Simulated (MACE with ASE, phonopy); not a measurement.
# Grüneisen parameter of the highest zone-centre mode in cubic HfO₂: a power law and a soft-mode law tested at a withheld volume

A vibrational line that shifts with volume can serve as a strain gauge, provided its Grüneisen parameter is known. For the highest zone-centre mode of cubic, fluorite-type HfO₂, computed frequencies at five volumes are used here to find that parameter from a power law and from a rival soft-mode law. A sixth volume, 1.05 V₀, is withheld to decide which law predicts better. The first reading of the parameter below contains an error; a check against the pressures exposes it, and it is then corrected.

## Two laws for one mode

The mode Grüneisen parameter is defined by

$$\gamma=-\frac{d\ln\omega}{d\ln V}.$$

The first approximation is that γ is constant. Integration from $V_0$ to $V$ then gives

$$\int_{\omega_0}^{\omega}\frac{d\omega'}{\omega'}=-\gamma\int_{V_0}^{V}\frac{dV'}{V'},\qquad \omega=\omega_0\left(\frac{V}{V_0}\right)^{-\gamma}.$$

With $X=100\ln(V/V_0)$ and $Y=100\ln(\omega/\omega_0)$ this is a straight line of slope $-\gamma$.

The rival starts from $\omega^2$, a force constant over a mass. Suppose that the force constant is a short-range term falling linearly with volume, less a long-range term that hardly changes. Then $\omega^2$ is linear in volume, which is Cochran's form:

$$\omega^2=\omega_0^2\left[1-2\gamma_0\left(\frac{V}{V_0}-1\right)\right].$$

It vanishes at $v_c=1+1/(2\gamma_0)$, in units of $V_0$. To compare the laws, put $x=\ln(V/V_0)$, so that $V/V_0-1\approx x+x^2/2$. Expanding the logarithm to second order gives

$$\ln\frac{\omega}{\omega_0}\approx-\gamma_0x-\tfrac12\gamma_0(1+2\gamma_0)x^2.$$

The soft-mode law therefore has $d\gamma/d\ln V=\gamma_0(1+2\gamma_0)$ at $V_0$, where the power law has zero. The laws can share a slope at $V_0$ and still part company in their curvature.

## The line through five volumes

The frequencies are harmonic values for a static lattice, computed with a machine-learned interatomic potential. $V_0$ is its volume of zero static pressure. The macroscopic electric field is left out at the zone centre, so a polar mode appears there at its transverse frequency.

| quantity | symbol | value | unit | origin |
| --- | --- | --- | --- | --- |
| withheld volume over V₀ | $v^*$ | 1.05 | – | setting of the series |
| frequency at V₀ | $\omega_0$ | 574.87 | cm⁻¹ | computed [1] |
| frequency at 0.97 V₀ (first fitted row) | $\omega_a$ | 599.45 | cm⁻¹ | computed [1] |
| frequency at 1.03 V₀ (last fitted row) | $\omega_b$ | 551.40 | cm⁻¹ | computed [1] |

[1] Computed: phonopy 4.10.0, machine-learned interatomic potential MACE-MPA-0 medium (trained on PBE and PBE+U energies and forces), no electrons.

Fitted rows; u = X less its mean, w = Y less its mean; the sums of the last two columns are S_xx and S_xy (computed: phonopy 4.10.0, machine-learned interatomic potential MACE-MPA-0 medium (trained on PBE and PBE+U energies and forces), no electrons):

| V/V₀ | ω (cm⁻¹) | P (GPa) | X | Y | u | w | u² | u·w |
| --- | --- | --- | --- | --- | --- | --- | --- | --- |
| 0.97 | 599.45 | 8.15 | −3.046 | 4.187 | −3.0236 | 4.1826 | 9.142 | −12.647 |
| 0.985 | 587.08 | 3.89 | −1.511 | 2.102 | −1.4886 | 2.0976 | 2.216 | −3.122 |
| 1 | 574.87 | −0.01 | 0.000 | 0.000 | 0.0224 | −0.0044 | 0.001 | 0.000 |
| 1.015 | 562.93 | −3.56 | 1.489 | −2.099 | 1.5114 | −2.1034 | 2.284 | −3.179 |
| 1.03 | 551.40 | −6.82 | 2.956 | −4.168 | 2.9784 | −4.1724 | 8.871 | −12.427 |
| sum |  |  | −0.112 | 0.022 |  |  | 22.514 | −31.375 |
| mean |  |  | −0.0224 | 0.0044 |  |  |  |  |

The best line $Y=a+bX$ minimises $\sum(Y-a-bX)^2$. Setting the derivative with respect to $a$ to zero gives $a=\bar Y-b\bar X$. Inserting this and setting the derivative with respect to $b$ to zero gives $b=S_{xy}/S_{xx}$. Hence

$$b=\frac{-31.375}{22.514}=-1.394,$$

$$a=0.0044-(-1.394)(-0.0224)=-0.0268.$$

Residuals of the line, Y less (intercept + slope × X) (arithmetic):

| X | Y | line | residual |
| --- | --- | --- | --- |
| −3.046 | 4.187 | 4.2193 | −0.0323 |
| −1.511 | 2.102 | 2.0795 | 0.0225 |
| 0.000 | 0.000 | −0.0268 | 0.0268 |
| 1.489 | −2.099 | −2.1025 | 0.0035 |
| 2.956 | −4.168 | −4.1475 | −0.0205 |

The scatter follows by squaring the five residuals, adding them, dividing by $n-2=3$ and taking the root:

$$s=\sqrt{\frac{\sum r_i^2}{n-2}}=0.030.$$

## Reading the slope

The volume dependence of the mode is that of its force constant, which goes as $\omega^2$. The slope of $\ln\omega^2$ is twice that of $\ln\omega$, so the Grüneisen parameter is

$$\gamma=-2\times(-1.394)=2.788.$$

The pressure coefficient follows from the chain rule with $B_0=-dP/d\ln V$:

$$\frac{d\omega}{dP}=\frac{d\omega}{d\ln V}\,\frac{d\ln V}{dP}=(-\gamma\omega_0)\left(-\frac1{B_0}\right)=\frac{\gamma\omega_0}{B_0}.$$

The pressures on either side of $V_0$ give the bulk modulus,

$$B_0=-\frac{-3.56-3.89}{\ln(1.015/0.985)}=248\ \text{GPa},$$

and therefore

$$\frac{d\omega}{dP}=\frac{2.788\times574.87}{248}=6.46\ \text{cm}^{-1}/\text{GPa}.$$

## The pressures object

The same two rows give this coefficient directly. Between 0.985 and 1.015 V₀ the frequency falls by about 24 cm⁻¹ while the pressure falls by 7.45 GPa, a ratio of about 3.2 cm⁻¹/GPa. The tabulated frequencies change only half as fast as the result claims.

A factor of two points to the square. Since the force constant is proportional to $\omega^2$, its logarithmic slope is $-2\gamma$, whereas γ is defined by the frequency itself. The fitted line already had $\ln\omega$ on its vertical axis, so its slope needed only a change of sign:

$$\gamma=-(-1.394)=1.39,$$

$$\frac{d\omega}{dP}=\frac{1.39\times574.87}{248}=3.22\ \text{cm}^{-1}/\text{GPa}.$$

This agrees with the direct ratio.

## Predicting the withheld volume

At the withheld volume $v^*=1.05$,

$$X^*=100\ln1.05=4.879,$$

$$\omega^*_{\rm pow}=574.87\,\exp\!\left[\frac{-0.0268-1.394\times4.879}{100}\right]=536.93\ \text{cm}^{-1}.$$

If the scatter were independent from row to row, a new point would have variance $s^2$, the mean of the fitted points $s^2/n$, and the slope $s^2/S_{xx}$. The slope's error is multiplied by the distance from the centre of the data, so

$$\sigma_{\rm pred}=0.030\sqrt{1+\frac15+\frac{(4.879+0.0224)^2}{22.514}}=0.045.$$

As $Y$ is a hundred times a logarithm, this means 0.045 %, or about 0.2 cm⁻¹. The calculations are deterministic, so it is a yardstick for misfit and numerical noise, not a probability.

For the soft-mode law, the first and last fitted rows fix the slope of $\omega^2$:

$$c=\frac{551.40^2-599.45^2}{1.03-0.97}=-9.216\times10^{5}\ \text{cm}^{-2},$$

$$\omega^*_{\rm soft}=\sqrt{551.40^2-9.216\times10^{5}(1.05-1.03)}=534.42\ \text{cm}^{-1}.$$

Its zero lies at

$$v_c=1.03+\frac{551.40^2}{9.216\times10^{5}}=1.36.$$

This remote volume is useful only as a measure of slope: $\gamma_0=1/[2(v_c-1)]\approx1.4$. Both laws thus give the same Grüneisen parameter at $V_0$ to two figures.

| quantity | model | reference value | unit | model less reference |
| --- | --- | --- | --- | --- |
| frequency at 1.05 V₀, power law | 536.93 | 536.87 (a) | cm⁻¹ | +0.060 (+0.0 %) |
| the same, soft-mode law | 534.42 | 536.87 (a) | cm⁻¹ | −2.5 (−0.5 %) |

(a) Full calculation of the withheld volume, by phonopy 4.10.0, machine-learned interatomic potential MACE-MPA-0 medium (trained on PBE and PBE+U energies and forces), no electrons.

## Why the power law wins

The reference is a calculation with the same potential at the withheld volume, so the comparison tests the laws of extrapolation and not the potential. The power law agrees with it within the yardstick. The soft-mode law is about 2.5 cm⁻¹ too low, far outside it.

The size of that miss follows from the curvature. With $\gamma_0\approx1.4$, the soft-mode law makes γ rise by about 5 per unit of $\ln V$. Midway between 1.03 and 1.05 V₀ its γ is therefore too large by about 0.2. Over a 2 % step in volume this lowers the frequency by some 0.4 %, nearly the whole miss.

The character of the mode does not by itself explain the win. In fluorite-type oxides the Raman-active mode normally lies above the transverse polar one, so the highest mode is taken to be the Raman mode, in which the two oxygen sublattices move oppositely and hafnium rests. Their dipoles cancel, and at the cubic arrangement of sites so do their dipole fields. The long-range term of Cochran's form is then missing, but ω² would still be linear in volume if the short-range term were. It is this linear fall that fails. If ω² fell linearly, ω itself would fall faster and faster over equal steps of volume. In the fitted rows it falls more slowly: by 599.45 − 587.08 = 12.37 cm⁻¹ over the first step and by 562.93 − 551.40 = 11.53 cm⁻¹ over the last. The lower optical mode at the zone centre, taken to be the polar one, was computed in the same runs but is not tabulated here. For it too the power law comes closer at 1.05 V₀ than the soft-mode law, though both miss by much more than they do for the highest mode. The well-known soft mode of cubic hafnia is a different one, at the zone boundary.

The power law is not exact either. Both end rows lie below the fitted line and the middle rows above it, so γ rises slightly with volume within the fitted range. A steady bend would put the withheld point further below the line than the last fitted row, which is 0.02 % below. It is only about 0.01 % below, so the bend does not continue steadily. The close agreement owes something to this and is no licence to extrapolate much further.

## Where the formula holds

For this mode and this potential, a constant γ serves from 0.97 to 1.05 V₀ under uniform strain, with the lattice held cubic. Over a wider range the drift of γ must be included. Holding the lattice cubic is a real restriction: the lowest phonon branch has imaginary frequencies at all six volumes, more strongly so as the volume grows. The static cubic lattice is thus unstable throughout, and γ belongs to a harmonic mode of a structure that would distort if released. Machine-learned potentials tend to be too soft: a common scale error in all frequencies leaves γ unchanged, but a 10 % error in $B_0$ alone moves the pressure coefficient by about 0.3 cm⁻¹/GPa.

Temperature matters especially here: pure hafnia is cubic only when very hot, and the harmonic frequencies leave out the anharmonic motion that then stabilises it. At constant pressure, with volume expansion coefficient $\alpha$,

$$\left(\frac{\partial\ln\omega}{\partial T}\right)_P=-\gamma\alpha+\left(\frac{\partial\ln\omega}{\partial T}\right)_V.$$

The power law supplies the first term; phonon–phonon coupling supplies the second and can rival it in hot crystals. Dopants that stabilise the cubic phase can bring oxygen vacancies, whose local disorder shifts and broadens the line. In grains of a few nanometres, modes away from the zone centre also contribute. If the lattice distorts to the tetragonal phase, zone-boundary modes fold to the centre and can mix with this one, and a single cubic γ no longer describes the line.

Measured cost of this study's runs, whether or not they are used above (MACE with ASE, MACE-MPA-0, HfO2), all on 2 threads of Arm Neoverse V2, shared host:

| run | atoms | supercell | runs | wall time |
| --- | --- | --- | --- | --- |
| relax cell and atoms | 3 | – | 1 | 6.4 s |
| phonons by finite displacements | 3 in the unit cell | 4×4×4 | 6 | 44 to 45 s each |
| relax at fixed volume | 3 | – | 5 | 5.4 to 5.5 s each |

[Starting structures of one or more of these runs were taken from the Crystallography Open Database.]
